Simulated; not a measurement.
# Magnetic state of KMnF3 from several starts, part 2 of 2

A self-consistent run ends on one state, which hangs on the start. Several orders of KMnF3 are therefore started and their energies compared.

Plane-wave spin-polarised DFT; first run at PBEsol with U = 4 eV on Mn d; each input names its own settings.

So far, largest site moment (μB): step 2 (order 1, typed as ferro +) 4.21; step 3 (run 2 (antiferro q=(1/2,1/2,1/2) +−)) 4.19; step 4 (run 3 (antiferro q=(0,1/2,1/2) +−)) 4.19.

## 5. Order 4, typed as antiferro q=(0,0,1/2) +−

Level of this step: PBEsol with U = 4 eV on Mn d; plane-wave spin-polarised DFT, collinear, PAW, self-consistent single point; PAW set soft_1.

To compare like with like, the orbital state of the lowest run so far is carried over.

The cell is doubled to 10 atoms to hold this order.

This run holds the same structure in another cell (b 8.379 → 4.189 Å, c 5.925 → 8.379 Å, α 45.0 → 90.0°).

File input.yaml:

```yaml
crystal:
  lattice:
    - [4.1893, 0.0, 0.0]
    - [0.0, 4.1893, 0.0]
    - [0.0, 0.0, 8.3786]
  atoms:
    - { symbol: K, position: [0.5, 0.5, 0.25] }
    - { symbol: K, position: [0.5, 0.5, 0.75] }
    - { symbol: Mn, position: [0.0, 0.0, 0.0], spin: 4.5 }
    - { symbol: Mn, position: [0.0, 0.0, 0.5], spin: -4.5 }
    - { symbol: F, position: [0.5, 0.0, 0.0] }
    - { symbol: F, position: [0.5, 0.0, 0.5] }
    - { symbol: F, position: [0.0, 0.5, 0.0] }
    - { symbol: F, position: [0.0, 0.5, 0.5] }
    - { symbol: F, position: [0.0, 0.0, 0.25] }
    - { symbol: F, position: [0.0, 0.0, 0.75] }
magnetization:
  spin_polarized: true
kpoints:
  mp_grid: { grid: [6, 6, 3] }
hamiltonian:
  xc: pbesol
  hubbard:
    occupation_matrices:
      a1_more:
        matrix:
          - [0.9938, 0.0, 0.0, 0.0, 0.0]
          - [0.0, 0.998, 0.0, 0.0, 0.0]
          - [0.0, 0.0, 0.998, 0.0, 0.0]
          - [0.0, 0.0, 0.0, 0.9938, 0.0]
          - [0.0, 0.0, 0.0, 0.0, 0.998]
      a1_less:
        matrix:
          - [0.0778, 0.0, 0.0, 0.0, 0.0]
          - [0.0, 0.0271, 0.0, 0.0, 0.0]
          - [0.0, 0.0, 0.0271, 0.0, 0.0]
          - [0.0, 0.0, 0.0, 0.0778, 0.0]
          - [0.0, 0.0, 0.0, 0.0, 0.0271]
    sites:
      - { site: 2, l: d, u_eff: 4.0, starting_ns: [{ spin: up, occupation_matrix: a1_more }, { spin: down, occupation_matrix: a1_less }] }
      - { site: 3, l: d, u_eff: 4.0, starting_ns: [{ spin: up, occupation_matrix: a1_less }, { spin: down, occupation_matrix: a1_more }] }
  pseudopotentials: { kind: paw, paw: { folder: soft_1 }, xc_functional: pbe }
scf:
  occupations: { method: fermi_dirac, width: 0.05 }
  lower_state_search: "off"
checkpoint:
  write: ground.run
  compress: false
  write_wavefunctions: false
  write_every: 100000
```

On the command line:

```sh
$ dft run input.yaml --threads 4 --pin off --max-ram 8192MiB --backend cpu --events-out ev --progress --plain --runs-dir out
```

Numbers of over 12 decimals in the logs are rounded to 6 here.

The program printed:

```text
[...]
Crystal: 10 atoms, lattice volume = 147.046 Å³
Basis set: ecut = 420 eV, 2841 PW (Γ)
Bands: 60, of which v1, the nominal top of the filled ones, is band 45 counted from 1 (44 counted from 0)
Symmetry: 16 space group operations
[...]
k-points: 20 of 108
[...]
Starting moments: Σ|m| = 9 μB on 2 of 10 sites
[...]
Free energy (F): -15579.433602 eV
[...]
Internal energy: -15579.433602 eV  (E = F + TS)
E sigma→0 (E₀):  -15579.433602 eV
Fermi energy:    7.369025 eV
[...]
--- Specified on-site occupations, and those of the state reported ---
  electrons in the specified blocks: 10.4370 specified, 10.4258 found
[...]
Occupation matrices written to <dir>
[key lines of the parts left out:]
SCF converged after 12 iterations
Magnetization: 0.0000 μB (45.0000 up, 45.0000 down)
```

Run time: 5.6 s. Hardware: 4 threads of Arm Neoverse V1, shared host; peak memory 0.71 GiB; 21 s of CPU time.

The run ends antiferromagnetic, with moments up to 4.20 μB, 2.09 meV an atom below the first run in free energy.

## 6. Order 5, typed as ferro +

An open shell under U can end in several orbital states, so this order is run again from the occupation matrices of the lowest run so far.

File input.yaml:

```yaml
crystal:
  lattice:
    - [4.1893, 0.0, 0.0]
    - [0.0, 4.1893, 0.0]
    - [0.0, 0.0, 4.1893]
  atoms:
    - { symbol: K, position: [0.5, 0.5, 0.5] }
    - { symbol: Mn, position: [0.0, 0.0, 0.0], spin: 4.5 }
    - { symbol: F, position: [0.5, 0.0, 0.0] }
    - { symbol: F, position: [0.0, 0.5, 0.0] }
    - { symbol: F, position: [0.0, 0.0, 0.5] }
magnetization:
  spin_polarized: true
kpoints:
  mp_grid: { grid: [6, 6, 6] }
hamiltonian:
  xc: pbesol
  hubbard:
    occupation_matrices:
      a1_more:
        matrix:
          - [0.9938, 0.0, 0.0, 0.0, 0.0]
          - [0.0, 0.998, 0.0, 0.0, 0.0]
          - [0.0, 0.0, 0.998, 0.0, 0.0]
          - [0.0, 0.0, 0.0, 0.9938, 0.0]
          - [0.0, 0.0, 0.0, 0.0, 0.998]
      a1_less:
        matrix:
          - [0.0778, 0.0, 0.0, 0.0, 0.0]
          - [0.0, 0.0271, 0.0, 0.0, 0.0]
          - [0.0, 0.0, 0.0271, 0.0, 0.0]
          - [0.0, 0.0, 0.0, 0.0778, 0.0]
          - [0.0, 0.0, 0.0, 0.0, 0.0271]
    sites:
      - { site: 1, l: d, u_eff: 4.0, starting_ns: [{ spin: up, occupation_matrix: a1_more }, { spin: down, occupation_matrix: a1_less }] }
  pseudopotentials: { kind: paw, paw: { folder: soft_1 }, xc_functional: pbe }
scf:
  occupations: { method: fermi_dirac, width: 0.05 }
  lower_state_search: "off"
checkpoint:
  write: ground.run
  compress: false
  write_wavefunctions: false
  write_every: 100000
```

The program printed:

```text
[...]
Crystal: 5 atoms, lattice volume = 73.523 Å³
Basis set: ecut = 420 eV, 1419 PW (Γ)
Bands: 30, of which v1, the nominal top of the filled ones, is band 23 counted from 1 (22 counted from 0)
Symmetry: 48 space group operations
[...]
k-points: 20 of 216
[...]
Starting moments: Σ|m| = 4.5 μB on 1 of 5 sites
[...]
Free energy (F): -7789.706339 eV
[...]
Internal energy: -7789.706339 eV  (E = F + TS)
E sigma→0 (E₀):  -7789.706339 eV
Fermi energy:    7.269368 eV
[...]
--- Specified on-site occupations, and those of the state reported ---
  electrons in the specified blocks: 5.2185 specified, 5.2088 found
[...]
Occupation matrices written to <dir>
[key lines of the parts left out:]
SCF converged after 12 iterations
Magnetization: 5.0000 μB (25.0000 up, 20.0000 down)
```

Elapsed: 2.8 s, on 4 threads; peak memory 0.39 GiB; 9.5 s of CPU time.

The run ends ferromagnetic, with moments up to 4.21 μB.

It ends on the same state as the earlier run of this order.

## 7. Energies of the orders

Lowest of the starts tried; no proof of the ground state. Ranking, by row:

| typed order | final state | order kept | energy over the lowest (meV an atom) | energy (meV a magnetic atom) | largest moment (μB) | net moment (μB a cell) | atoms |
| --- | --- | --- | --- | --- | --- | --- | --- |
| antiferro q=(1/2,1/2,1/2) +- | antiferromagnetic | yes | 0 | 0 | 4.186 | 0 | 10 |
| antiferro q=(0,1/2,1/2) +- | antiferromagnetic | yes | 1.752 | 8.761 | 4.193 | 0 | 10 |
| antiferro q=(0,0,1/2) +- | antiferromagnetic | yes | 3.712 | 18.56 | 4.2 | 0 | 10 |
| ferro + | ferromagnetic | yes | 5.805 | 29.02 | 4.208 | 5 | 5 |

## 8. Check by the couplings

Couplings from a run on the lowest state (constrained moments), the nearest shells, then any above a tenth of the largest J:

| pair | distance (Å) | mean J (meV) | range within the shell (meV) |
| --- | --- | --- | --- |
| Mn–Mn | 4.19 | -2.55 | 0 |
| Mn–Mn | 5.92 | -0.0274 | 0 |
| Mn–Mn | 7.26 | -0.00153 | 0 |
| Mn–Mn | 8.38 | 0.00754 | 0 |
| Mn–Mn | 9.37 | 1.1e-4 | 0 |

With E = −Σ J e·e over ordered pairs, summed pair by pair out to 10.26 Å, the orders cost (meV a magnetic atom):

| typed order | self-consistent | from the couplings |
| --- | --- | --- |
| antiferro q=(1/2,1/2,1/2) +- | 0.0 | 0.0 |
| antiferro q=(0,1/2,1/2) +- | 8.8 | 9.8 |
| antiferro q=(0,0,1/2) +- | 18.6 | 20.0 |
| ferro + | 29.0 | 30.6 |

## 9. Summary of results

```json
{"lowest state found": "antiferromagnetic (typed antiferro q=(1/2,1/2,1/2) +−)", "largest site moment in that state": "4.19 μB", "net moment a cell in that state": "0 μB", "next state": "antiferromagnetic, 8.76 meV a magnetic atom higher"}
```

**Reading.** Of the runs that finished, the antiferromagnetic state from the start «antiferro q=(1/2,1/2,1/2) +−» lies lowest, with moments up to 4.19 μB, 8.8 meV a magnetic atom below the next, another antiferromagnetic state. The moments on Mn change by no more than 1 % between the orders, so they keep their size. The couplings rank the orders as the self-consistent runs do; the largest miss is 1.59 meV, on an order at 29.0 meV.

To bear in mind: Only 4 distinct end states were reached, which is no proof of the ground state: further patterns and wavevectors are not in the ranking. The cell is a database entry; whether it is the phase that this substance takes at low temperature was not checked, so the results belong to this structure alone. The program's own search for lower states was off in the run that this rests on.

[Logs and program files are shortened in this print: banners, set-up blocks, solver, clock and traceback lines can be left out without a mark of their own.]

[Logs are printed without paths, hosts, clocks, repeated set-up lines and the standing remarks that a program may print on its own settings, such as how far it seeks lower states.]

[Hosts, paths, dates, database ids (printed as entryN), source tags and the programs' standing remarks are cut or masked in the printed files.]

[Where a cell is said to come from a database of computed structures, the database is the Materials Project.]
